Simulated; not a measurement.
## Mg2Ge (Fm-3m): zone-centre modes against carrier density

Aim: how far do free carriers move the optical modes of Mg2Ge (Fm-3m)?

Method: DFT LDA, scalar-relativistic, plane waves, PAW; PAW set soft_1.

The database entry behind the starting cell differs from later determinations by our own check (0.1 to 0.3 % short, probably kX units), so it need not match the best structure at ambient conditions.

## Step 1: The starting structure

It takes space group Fm-3m (No. 225, cubic). The conventional cell has a = 6.378 Å, b = 6.378 Å, c = 6.378 Å, α = 90.00°, β = 90.00°, γ = 90.00°. Nearest to Mg lie 4 Ge at 2.76 Å. Nearest to Ge lie 8 Mg at 2.76 Å. Farther neighbours are not listed.

## Step 2: Bringing the structure to rest

Harmonic phonons are second derivatives at a point where the forces vanish, and they are wanted at zero stress, so atoms and cell are relaxed first.

Input file input.yaml:

```yaml
crystal:
  lattice:
    - [0.0, 3.189, 3.189]
    - [3.189, 0.0, 3.189]
    - [3.189, 3.189, 0.0]
  atoms:
    - { symbol: Mg, position: [0.25, 0.25, 0.25] }
    - { symbol: Mg, position: [0.75, 0.75, 0.75] }
    - { symbol: Ge, position: [0.0, 0.0, 0.0] }
kpoints:
  mp_grid: { grid: [10, 10, 10] }
hamiltonian:
  xc: lda
  pseudopotentials: { kind: paw, paw: { folder: soft_1 }, xc_functional: pbe }
scf:
  occupations: { method: gaussian, width: 0.01 }
output:
  forces: true
  stress: true
  eigenvalues: true
relax:
  adjacent_minimum: "off"
  f_tol: 0.005
  max_steps: 80
  cell: { stress_tol: 0.05 }
```

Started as:

```bash
> dft run input.yaml --threads 4 --pin off --max-ram 16384MiB --backend cpu --events-out ev --progress --plain --runs-dir out
```

Numbers of over 12 decimals in the logs are rounded to 6 here.

The program printed:

```text
Engine: dft, aarch64-unknown-linux-gnu
Pseudopotentials: kind: paw
Pseudopotential: Mg, paw, valence charge 10, recommended cutoff 420 eV (normal), soft_1/Mg.paw
Pseudopotential: Ge, paw, valence charge 14, recommended cutoff 420 eV (normal), soft_1/Ge.paw
Functional definition: SPW92
  exchange = slater_x
  correlation = pw_c
Crystal: 3 atoms, lattice volume = 64.862 Å³
Basis set: ecut = 420 eV, 1243 PW (Γ)
Bands: 21, of which v1, the nominal top of the filled ones, is band 17 counted from 1 (16 counted from 0)
Symmetry: 48 space group operations
Space group: Fm-3m (ITA 225), of the structure as read, at distance tolerance 4.0e-5 Å
k-points: 47 of 1000
Non-local potential: Mg, projectors of the file, l = 0: 3, l = 1: 2, l = 2: 1
Non-local potential: Ge, projectors of the file, l = 0: 2, l = 1: 2, l = 2: 3, l = 3: 1
PAW form: soft (Blöchl's): semilocal exchange-correlation on the pseudo side does not see the compensation charge
PAW frozen core: Mg, regenerated for the run's functional, and the local potential with it (the file was generated under x = pbe(κ = 0.804, μ = 0.219515), c = pbe(β = 0.066725))
PAW frozen core: Ge, regenerated for the run's functional, and the local potential with it (the file was generated under x = pbe(κ = 0.804, μ = 0.219515), c = pbe(β = 0.066725))
PAW one-centre angular grid: Mg, 110 points (default); XC on 64 Gauss nodes
PAW one-centre angular grid: Ge, 590 points (default); XC on 64 Gauss nodes
Initial density: superposition of atomic densities (chi_scale 0.1, normalization cell, long waves kept (reshape's long-wave potential 0.00 eV rms))
Initial wavefunctions: pseudopotential atomic-orbital guess
Functional: x = slater, c = lda
SCF iter   1: F=—  HF=-8019.988565 eV  |F-HF|=—  |Δ(HF+E_count)|=         —  Δρ=3.16e-2  dr2=5.80e-1  ethr=3.10e-3  ⟨swp⟩=6.1  Hψ=4483  notcnv=0
preconditioner: auto → none  [insulator: Δε(μ)=0.389 eV  Ē_g=7.544 eV  σ=0.010 eV  W_gap=1.00  n_scr=14 (ndim 8)  ℏωp=13.0 eV  f_vac=0.000  D(μ)=0.00/eV (n_scr^D=0)  ε∞_Penn≈4.0]
SCF iter   2: F=—  HF=-8019.849553 eV  |F-HF|=—  |Δ(HF+E_count)|=   1.39e-1  Δρ=1.23e-2  dr2=7.56e-2  ethr=1.70e-3  ⟨swp⟩=2.0  Hψ=1973  notcnv=0
SCF iter   3: F=—  HF=-8019.850449 eV  |F-HF|=—  |Δ(HF+E_count)|=   8.97e-4  Δρ=2.84e-3  dr2=3.36e-3  ethr=2.22e-4  ⟨swp⟩=2.0  Hψ=1598  notcnv=0
SCF iter   4: F=—  HF=-8019.851130 eV  |F-HF|=—  |Δ(HF+E_count)|=   6.80e-4  Δρ=1.20e-3  dr2=5.37e-4  ethr=9.90e-6  ⟨swp⟩=2.5  Hψ=1629  notcnv=0
SCF iter   5: F=—  HF=-8019.851274 eV  |F-HF|=—  |Δ(HF+E_count)|=   1.45e-4  Δρ=2.89e-4  dr2=5.81e-5  ethr=1.58e-6  ⟨swp⟩=2.0  Hψ=1596  notcnv=0
SCF iter   6: F=—  HF=-8019.851247 eV  |F-HF|=—  |Δ(HF+E_count)|=   2.77e-5  Δρ=4.89e-5  dr2=1.47e-6  ethr=1.71e-7  ⟨swp⟩=2.0  Hψ=1410  notcnv=0
SCF iter   7: F=-8019.851246 eV  HF=-8019.851246 eV  |F-HF|=1.42e-8  |Δ(HF+E_count)|=   7.77e-7  Δρ=4.42e-6  dr2=1.14e-8  ethr=2.94e-10  ⟨swp⟩=3.0  Hψ=4110  notcnv=0
SCF 1 converged in 7 iterations: F = -8019.851246 eV  dr2 = 1.14e-8
  greatest PAW one-centre occupation: 1.000 electrons in one spin orbital (limit 2), on the Mg atom at site 1 (counted from 0), in its partial waves of l = 0
relax step   1: F+E_penalty+E_count = -8019.85124584 eV  Δ(F+E_penalty+E_count) = +0.000e0 eV  max|allowed force component| = 3.392e-17 eV/Å  Δτ_max = 0.0000 Å  P = -2.227 GPa  Ω = 64.862 Å³  (7 SCF iters, dr2 threshold 1.00e-7 eV, accepted)
Crystal: 3 atoms, lattice volume = 61.557 Å³
Initial density: handed on by an earlier stage of this run
Initial wavefunctions: those handed on with the density
iter 1 solved again at ethr=7.30e-6 eV; its pass at ethr=3.10e-3 eV (dr2=2.48e-3 eV) is discarded
SCF iter   1: F=—  HF=-8019.871334 eV  |F-HF|=—  |Δ(HF+E_count)|=         —  Δρ=1.70e-3  dr2=2.46e-3  ethr=7.30e-6  ⟨swp⟩=2.0  Hψ=5975  notcnv=0
preconditioner: auto → none  [insulator: Δε(μ)=0.113 eV  Ē_g=7.640 eV  σ=0.010 eV  W_gap=1.00  n_scr=14 (ndim 8)  ℏωp=13.4 eV  f_vac=0.018  D(μ)=0.00/eV (n_scr^D=0)  ε∞_Penn≈4.1]
SCF iter   2: F=—  HF=-8019.870557 eV  |F-HF|=—  |Δ(HF+E_count)|=   7.76e-4  Δρ=7.63e-4  dr2=3.62e-4  ethr=7.25e-6  ⟨swp⟩=2.0  Hψ=1259  notcnv=0
SCF iter   3: F=—  HF=-8019.870442 eV  |F-HF|=—  |Δ(HF+E_count)|=   1.15e-4  Δρ=1.52e-4  dr2=1.15e-5  ethr=1.07e-6  ⟨swp⟩=2.2  Hψ=1506  notcnv=0
SCF iter   4: F=—  HF=-8019.870439 eV  |F-HF|=—  |Δ(HF+E_count)|=   3.35e-6  Δρ=3.25e-5  dr2=6.40e-7  ethr=3.37e-8  ⟨swp⟩=2.0  Hψ=1410  notcnv=0
SCF iter   5: F=-8019.870438 eV  HF=-8019.870438 eV  |F-HF|=7.21e-8  |Δ(HF+E_count)|=   3.77e-7  Δρ=1.80e-5  dr2=9.62e-8  ethr=8.82e-10  ⟨swp⟩=6.0  Hψ=4217  notcnv=0
SCF 2 converged in 5 iterations: F = -8019.870438 eV  dr2 = 9.62e-8
  greatest PAW one-centre occupation: 1.000 electrons in one spin orbital (limit 2), on the Mg atom at site 1 (counted from 0), in its partial waves of l = 1
relax step   2: F+E_penalty+E_count = -8019.87043829 eV  Δ(F+E_penalty+E_count) = -1.919e-2 eV  max|allowed force component| = 2.853e-17 eV/Å  Δτ_max = 0.0000 Å  P = +0.513 GPa  Ω = 61.557 Å³  energy of the carried Pulay correction = +2.147e-4 eV  (5 SCF iters, dr2 threshold 3.00e-7 eV, accepted)
Crystal: 3 atoms, lattice volume = 62.150 Å³
iter 1 solved again at ethr=2.81e-7 eV; its pass at ethr=3.10e-3 eV (dr2=9.54e-5 eV) is discarded
SCF iter   1: F=—  HF=-8019.871307 eV  |F-HF|=—  |Δ(HF+E_count)|=         —  Δρ=3.25e-4  dr2=8.91e-5  ethr=2.81e-7  ⟨swp⟩=2.4  Hψ=5444  notcnv=0
preconditioner: auto → none  [insulator: Δε(μ)=0.097 eV  Ē_g=7.586 eV  σ=0.010 eV  W_gap=1.00  n_scr=14 (ndim 8)  ℏωp=13.3 eV  f_vac=0.024  D(μ)=0.00/eV (n_scr^D=0)  ε∞_Penn≈4.1]
SCF iter   2: F=—  HF=-8019.871279 eV  |F-HF|=—  |Δ(HF+E_count)|=   2.81e-5  Δρ=1.41e-4  dr2=1.29e-5  ethr=2.62e-7  ⟨swp⟩=1.7  Hψ=1094  notcnv=0
SCF iter   3: F=—  HF=-8019.871275 eV  |F-HF|=—  |Δ(HF+E_count)|=   4.57e-6  Δρ=2.45e-5  dr2=3.55e-7  ethr=3.80e-8  ⟨swp⟩=2.0  Hψ=1039  notcnv=0
SCF iter   4: F=-8019.871274 eV  HF=-8019.871274 eV  |F-HF|=1.62e-9  |Δ(HF+E_count)|=   7.20e-8  Δρ=5.73e-6  dr2=7.81e-9  ethr=8.82e-10  ⟨swp⟩=4.1  Hψ=3222  notcnv=0
SCF 3 converged in 4 iterations: F = -8019.871274 eV  dr2 = 7.81e-9
relax step   3: F+E_penalty+E_count = -8019.87127446 eV  Δ(F+E_penalty+E_count) = -8.362e-4 eV  max|allowed force component| = 5.551e-17 eV/Å  Δτ_max = 0.0000 Å  P = -0.035 GPa  Ω = 62.150 Å³  energy of the carried Pulay correction = +1.754e-4 eV  (4 SCF iters, dr2 threshold 3.00e-7 eV, accepted)
Initial wavefunctions: pseudopotential atomic-orbital guess (no wavefunctions were taken with the density)
iter 1 solved again at ethr=3.75e-8 eV; its pass at ethr=3.10e-3 eV (dr2=1.28e-5 eV) is discarded
SCF iter   1: F=—  HF=-8019.871089 eV  |F-HF|=—  |Δ(HF+E_count)|=         —  Δρ=1.51e-5  dr2=3.20e-8  ethr=3.75e-8  ⟨swp⟩=4.2  Hψ=7597  notcnv=0
preconditioner: auto → none  [insulator: Δε(μ)=0.101 eV  Ē_g=7.587 eV  σ=0.010 eV  W_gap=1.00  n_scr=14 (ndim 8)  ℏωp=13.3 eV  f_vac=0.024  D(μ)=0.00/eV (n_scr^D=0)  ε∞_Penn≈4.1]
SCF iter   2: F=—  HF=-8019.871090 eV  |F-HF|=—  |Δ(HF+E_count)|=   4.51e-7  Δρ=1.21e-5  dr2=3.92e-8  ethr=9.42e-11  ⟨swp⟩=2.8  Hψ=1919  notcnv=0
SCF iter   3: F=—  HF=-8019.871090 eV  |F-HF|=—  |Δ(HF+E_count)|=   2.67e-9  Δρ=3.28e-6  dr2=3.80e-9  ethr=9.42e-11  ⟨swp⟩=2.0  Hψ=1410  notcnv=0
SCF iter   4: F=—  HF=-8019.871090 eV  |F-HF|=—  |Δ(HF+E_count)|=   1.47e-9  Δρ=5.07e-7  dr2=8.18e-11  ethr=1.12e-11  ⟨swp⟩=2.0  Hψ=1410  notcnv=0
SCF iter   5: F=-8019.871090 eV  HF=-8019.871090 eV  |F-HF|=3.64e-12  |Δ(HF+E_count)|=  1.46e-11  Δρ=7.87e-8  dr2=2.09e-12  ethr=1.00e-12  ⟨swp⟩=5.2  Hψ=3998  notcnv=0
SCF 4 converged in 5 iterations: F = -8019.871090 eV  dr2 = 2.09e-12
relax step   4: F+E_penalty+E_count = -8019.87108954 eV  Δ(F+E_penalty+E_count) = +1.849e-4 eV  max|allowed force component| = 3.893e-17 eV/Å  Δτ_max = 0.0000 Å  P = -0.034 GPa  Ω = 62.150 Å³  stress off target by 3.42e-2 GPa  SCF on the basis re-selected at this cell (its energy is not comparable with the rows above)  (5 SCF iters)
basis re-selected at this cell: Δ(F+E_penalty+E_count) = +1.849e-4 eV, ΔP = +0.001 GPa vs the last step (what re-selecting the basis moved, of the pressure what is left beyond the Pulay correction that the steps carried, after the strain that the cell walked since its last selection, with what the two solves' SCF thresholds leave and, on support functions, any second-order correction that the steps lacked; it is no measure of the basis error at this ecutwfc). The dense FFT grid was sized anew with the basis: this SCF ran on 30×30×30 points, the steps before it on 32×32×32, so part of this shift can come from that change (see relax.cell in the input reference). [rest of the remark cut]
SCF converged after 5 iterations
Free energy (F): -8019.871090 eV
Harris-Foulkes:  -8019.871090 eV  (|F-HF|=3.64e-12)
Internal energy: -8019.871090 eV  (E = F + TS)
E sigma→0 (E₀):  -8019.871090 eV
Fermi energy:    7.109862 eV
--- Per-component energies (eV) ---
  E_band       = -844.742124
  E_kinetic    = 235.870561
  E_local      = -5642.635986  (includes V_loc(G=0)·N_el)
  E_nonlocal   = 612.228267
  E_hartree    = 2234.679866
  E_xc         = -125.217708
  E_vxc        = -135.528848  (∫ρ·V_xc dr)
  E_paw        = -2494.280029  (= ΣΔE_a)
  E_vpaw       = -384.035605  (= ΣTr[D̂ρ^β])
  E_aug_tail   = -0.000237  (compensation charges beyond the density's cutoff)
  E_ewald      = -2842.725109
  E_core_change = 2.209285  (= ΣΔE_core)
  E_smearing   = -0.000000  (= −TS)
  E_closure    = -0.000000  (closes the sum)
  Σ components = -8019.871090   (vs F -8019.871090, Δ=0.00e0)
--- Forces (eV/Å), atoms counted from 1 ---
  atom   1  Mg    -0.00000000     0.00000000     0.00000000
  atom   2  Mg    -0.00000000     0.00000000    -0.00000000
  atom   3  Ge    -0.00000000    -0.00000000    -0.00000000
  max |Σ_I F_I| component: 4.63e-17 eV/Å
--- Stress (GPa, compression-positive) ---
       -0.034165      -0.000000      -0.000000
       -0.000000      -0.034165      -0.000000
       -0.000000      -0.000000      -0.034165
  P = ⅓ Tr σ = -0.0342 GPa (-0.342 kbar)
--- Band table (eV; the first three rows and the last of 47) ---
  k-point 0: bands = [... 13 lower, -2.9169, 7.0594, 7.0594, 7.0594, 8.2149, 9.9541, 9.9541, 9.9541]
  k-point 1: bands = [... 13 lower, -2.8297, 6.0457, 6.9512, 6.9512, 8.7628, 10.1499, 10.1499, 10.2361]
  k-point 2: bands = [... 13 lower, -2.5785, 4.6454, 6.7216, 6.7216, 8.6952, 10.4245, 10.4245, 11.3702]
  k-point 46: bands = [... 13 lower, -1.1051, 2.9773, 3.6547, 4.3201, 9.3196, 10.0087, 11.5163, 11.9507]
--- Relaxed structure (3 steps of the walk, 3 accepted, 1 SCFs on fresh bases) ---
  F+E_penalty+E_count = -8019.87108954 eV   max|allowed force component| = 3.893e-17 eV/Å   (the final SCF, on the basis selected at the relaxed cell)
  cell:  # Å, volume = 62.1498 Å³
    - [0, 3.143909, 3.143909]
    - [3.143909, 0, 3.143909]
    - [3.143909, 3.143909, 0]
  atoms:
    - { symbol: Mg, position: [0.250000, 0.250000, 0.250000] }
    - { symbol: Mg, position: [0.750000, 0.750000, 0.750000] }
    - { symbol: Ge, position: [0, 0, 0] }
```

Run time: 3.1 s. Hardware: 4 threads of Arm Neoverse V2, shared host; peak memory 0.38 GiB.

Relaxation path:

| step | energy less that of the first step (eV) | largest force component (eV/Å) | pressure (GPa) | volume (Å³) |
| --- | --- | --- | --- | --- |
| 1 | 0.0000 | 0.0000 | -2.23 | 64.86 |
| 2 | -0.0192 | 0.0000 | 0.51 | 61.56 |
| 3 | -0.0200 | 0.0000 | -0.04 | 62.15 |
| 4* | -0.0198 | 0.0000 | -0.03 | 62.15 |

Relaxation steps marked * repeat the geometry before them on a plane-wave basis chosen anew for their cell, so energy and pressure can jump there.

Forces are held to the 48 operations that the run works with; a distortion that breaks them can't arise in this run.

| conventional cell, symmetrised | before | after | change |
| --- | --- | --- | --- |
| a (Å) | 6.378 | 6.288 | -1.4 % |
| b (Å) | 6.378 | 6.288 | -1.4 % |
| c (Å) | 6.378 | 6.288 | -1.4 % |
| volume (Å³/atom) | 21.62 | 20.72 | -4.2 % |

Final coordinates:

```xyz
3
Lattice="0.0000 3.1439 3.1439 3.1439 0.0000 3.1439 3.1439 3.1439 0.0000" Properties=species:S:1:pos:R:3 pbc="T T T"
Mg    1.5720    1.5720    1.5720
Mg    4.7159    4.7159    4.7159
Ge    0.0000    0.0000    0.0000
```

Numbers from this step:

```
pressure          : -0.03416 GPa
gap on the k-mesh : 0.1009 eV
volume per atom   : 20.72 Å³
```

In this step the volume went from 21.62 to 20.72 Å³/atom.

## Step 3: Tight relaxation

Phonons need small forces and stress, so the relaxation is finished with tight tolerances on 12×12×12 k points.

input.yaml, the sections that differ from step 2:

```yaml
crystal:
  lattice:
    - [0.0, 3.1439093074, 3.1439093074]
    - [3.1439093074, 0.0, 3.1439093074]
    - [3.1439093074, 3.1439093074, 0.0]
  atoms:
    - { symbol: Mg, position: [0.25, 0.25, 0.25] }
    - { symbol: Mg, position: [0.75, 0.75, 0.75] }
    - { symbol: Ge, position: [0.0, 0.0, 0.0] }
kpoints:
  mp_grid: { grid: [12, 12, 12] }
output:
  forces: true
  stress: true
  eigenvalues: true
  write_density: true
  write_potential: true
  elf: true
  volumetric_format: npy
relax:
  adjacent_minimum: "off"
  f_tol: 0.001
  max_steps: 60
  cell: { stress_tol: 0.01 }
# hamiltonian, scf: as in step 2
```

The program printed:

```text
[...]
Crystal: 3 atoms, lattice volume = 62.150 Å³
Basis set: ecut = 420 eV, 1243 PW (Γ)
Bands: 21, of which v1, the nominal top of the filled ones, is band 17 counted from 1 (16 counted from 0)
Symmetry: 48 space group operations
[...]
k-points: 72 of 1728
[...]
k-point 71: bands = [... 13 lower, -1.0980, 3.2921, 3.2921, 4.2735, 9.8721, 10.8976, 10.9545, 10.9545]
--- Relaxed structure (2 steps of the walk, 2 accepted, 1 SCFs on fresh bases) ---
[...]
cell:  # Å, volume = 62.1134 Å³
    - [0, 3.143295, 3.143295]
    - [3.143295, 0, 3.143295]
    - [3.143295, 3.143295, 0]
  atoms:
    - { symbol: Mg, position: [0.25, 0.25, 0.25] }
    - { symbol: Mg, position: [0.75, 0.75, 0.75] }
    - { symbol: Ge, position: [0, 0, 0] }
[key lines of the parts left out:]
SCF converged after 4 iterations
Free energy (F): -8019.871921 eV
Fermi energy:    7.114964 eV
P = ⅓ Tr σ = 0.0042 GPa (0.042 kbar)
```

Elapsed: 3.6 s, on 4 threads; peak memory 0.4 GiB.

Little changed from the start: no atom moved by 0.005 Å and no cell edge by 0.1 %.

This step gave:

| Item | Value |
| --- | --- |
| pressure | 0.004242 GPa |
| gap on the k-mesh | 0.1010 eV |
| volume per atom | 20.70 Å³ |

Valence density in the ac plane of a cell with a along [110], b along [-110] and c along [001] of the cube at fractional y = 0.000, with atoms of Mg and Ge within 0.2 Å of it. It is the smooth field of the valence electrons, not physical close to the nuclei.

Ten steps, logarithmic in the rise over the least value, from '0' (0 e/Å³) to '9' (35 e/Å³), each cell a mean:
```
8521000001268731100001137
4211000001124321000000123
1110135300111111014410111
0000278720000000058840000
0000278720000000058850000
0000035300000000015410000
0000000000000000000000000
0000000000000000000000000
0000000000000000000000000
0000000000000000000000000
0000012100000000002100000
0000157510000000037730000
0000279720000000059850000
1100157510011100037730001
2110012101112211002200112
6411000001146521000000125
9621000001269841100001148
```
Columns run along a (8.9 Å), rows up along c (6.3 Å), edges of the conventional cell, whose origin can differ from the input's. Atoms in or near the plane, at fractional coordinates: Mg at (0.25, 0.25), Mg at (0.75, 0.25), Mg at (0.25, 0.75), Mg at (0.75, 0.75), Ge at (0.00, 0.00), Ge at (0.50, 0.00).

ELF in the ac plane of a cell with a along [110], b along [-110] and c along [001] of the cube at fractional y = 0.000, with atoms of Mg and Ge within 0.2 Å of it. It is the smooth field of the valence electrons, not physical close to the nuclei.

Ten even steps from '0' (0.02) to '9' (0.67), each cell a mean:
```
2379953599733258974479853
5689511259865579831138975
8897123227988899313324998
9983242323899996133331699
6641232421566653132331356
2221033301222221013310122
0011101011100011101001110
0001233321000001233332100
0002344431000001234432100
0011221121000001221121100
1111012101111111001100111
4431143311344432034420234
8762231322678874142231478
8994233415998997233432899
6898312138986789512116987
3589731389853469952259963
6369964699635358985589843
```
Columns run along a (8.9 Å), rows up along c (6.3 Å), edges of the conventional cell, whose origin can differ from the input's. Atoms in or near the plane, at fractional coordinates: Mg at (0.25, 0.25), Mg at (0.75, 0.25), Mg at (0.25, 0.75), Mg at (0.75, 0.75), Ge at (0.00, 0.00), Ge at (0.50, 0.00).

Electrostatic potential energy in the ac plane of a cell with a along [110], b along [-110] and c along [001] of the cube at fractional y = 0.000, with atoms of Mg and Ge within 0.2 Å of it. With pseudopotentials it is smooth inside the atoms' cores, unlike the true potential.

Values in eV, 9 rows by 16 columns, each cell a mean:
```
-13  -7   6   4   3   6  -2 -13 -13  -7   6   4   3   6  -2 -13
  3   6   0 -37 -47  -7   6   4   3   6   0 -37 -47  -7   6   4
 10   8  -2 -51 -62 -12   7  10  10   8  -2 -51 -62 -12   7  10
 10   9   6  -1  -3   5   9  10  10   9   6  -1  -3   5   9  10
 10  10   9   7   7   8  10  10  10  10   9   7   7   8  10  10
 10   9   5  -9 -13   2   8  10  10   9   5  -9 -13   2   8  10
  9   8  -3 -58 -70 -15   6   9   9   8  -3 -58 -70 -15   6   9
 -3   4   2 -22 -30  -2   5  -1  -3   4   2 -22 -30  -2   5  -1
-12  -9   6   6   6   7  -4 -13 -12  -9   6   6   6   7  -4 -13
```
Columns run along a (8.9 Å; values clipped at the 3rd and 97th percentile), rows up along c (6.3 Å), edges of the conventional cell, whose origin can differ from the input's. Atoms in or near the plane, at fractional coordinates: Mg at (0.25, 0.25), Mg at (0.75, 0.25), Mg at (0.25, 0.75), Mg at (0.75, 0.75), Ge at (0.00, 0.00), Ge at (0.50, 0.00).

The forces vanish by symmetry and the pressure is 0.004 GPa, within the tolerances set. The cell now holds 20.70 Å³/atom.

## Step 4: Ground state of a member: no carriers

The cell of the neutral crystal is kept with no carriers. The bands are sampled on 30×30×30 points with Fermi-Dirac filling of 0.03 eV.

Input file input.yaml:

```yaml
crystal:
  lattice:
    - [0.0, 3.143295169, 3.143295169]
    - [3.143295169, 0.0, 3.143295169]
    - [3.143295169, 3.143295169, 0.0]
  atoms:
    - { symbol: Mg, position: [0.25, 0.25, 0.25] }
    - { symbol: Mg, position: [0.75, 0.75, 0.75] }
    - { symbol: Ge, position: [0.0, 0.0, 0.0] }
kpoints:
  mp_grid: { grid: [30, 30, 30] }
hamiltonian:
  xc: lda
  pseudopotentials: { kind: paw, paw: { folder: soft_1 }, xc_functional: pbe }
scf:
  occupations: { method: fermi_dirac, width: 0.03 }
output:
  forces: true
  stress: true
  eigenvalues: true
```

The program printed:

```text
[...]
Crystal: 3 atoms, lattice volume = 62.113 Å³
Basis set: ecut = 420 eV, 1243 PW (Γ)
Bands: 21, of which v1, the nominal top of the filled ones, is band 17 counted from 1 (16 counted from 0)
Symmetry: 48 space group operations
[...]
k-points: 752 of 27000
[...]
SCF iter   1: F=—  HF=-8020.018320 eV  |F-HF|=—  |Δ(HF+E_count)|=         —  Δρ=3.28e-2  dr2=5.95e-1  ethr=3.10e-3  ⟨swp⟩=6.1  Hψ=71999  notcnv=0
[...]
SCF iter   7: F=-8019.872209 eV  HF=-8019.872209 eV  |F-HF|=1.99e-8  |Δ(HF+E_count)|=   9.64e-7  Δρ=3.99e-6  dr2=1.04e-8  ethr=2.94e-10  ⟨swp⟩=3.2  Hψ=65594  notcnv=0
SCF 1 converged in 7 iterations: F = -8019.872209 eV  dr2 = 1.04e-8
[...]
SCF converged after 7 iterations
Free energy (F): -8019.872209 eV
[...]
Internal energy: -8019.872117 eV  (E = F + TS)
E sigma→0 (E₀):  -8019.872163 eV
Entropy (-TS):   -0.000091 eV (-0.030 meV/atom)
Fermi energy:    7.142804 eV
[...]
--- Stress (GPa, compression-positive) ---
        0.006406      -0.000000       0.000000
       -0.000000       0.006406       0.000000
        0.000000       0.000000       0.006406
  P = ⅓ Tr σ = 0.0064 GPa (0.064 kbar)
--- Band table (eV; the first three rows and the last of 752) ---
  k-point 0: bands = [... 13 lower, -2.9147, 7.0641, 7.0641, 7.0641, 8.2233, 9.9609, 9.9609, 9.9609]
  k-point 1: bands = [... 13 lower, -2.9049, 6.8864, 7.0509, 7.0509, 8.3598, 9.9786, 9.9852, 9.9852]
  k-point 2: bands = [... 13 lower, -2.8758, 6.5018, 7.0133, 7.0133, 8.6021, 10.0543, 10.0543, 10.0556]
  k-point 751: bands = [... 13 lower, -1.0989, 3.1816, 3.4085, 4.2790, 9.7821, 10.6336, 10.9962, 11.2824]
```

It took 9.4 s on 4 threads; peak memory 0.9 GiB.

The forces vanish by symmetry.

(Part 1 of 2 ends here.)

[Logs are printed without paths, hosts, clocks, repeated set-up lines and the standing remarks that a program may print on its own settings, such as how far it seeks lower states.]

[Hosts, paths, dates, database ids (printed as entryN), source tags and the programs' standing remarks are cut or masked in the printed files.]
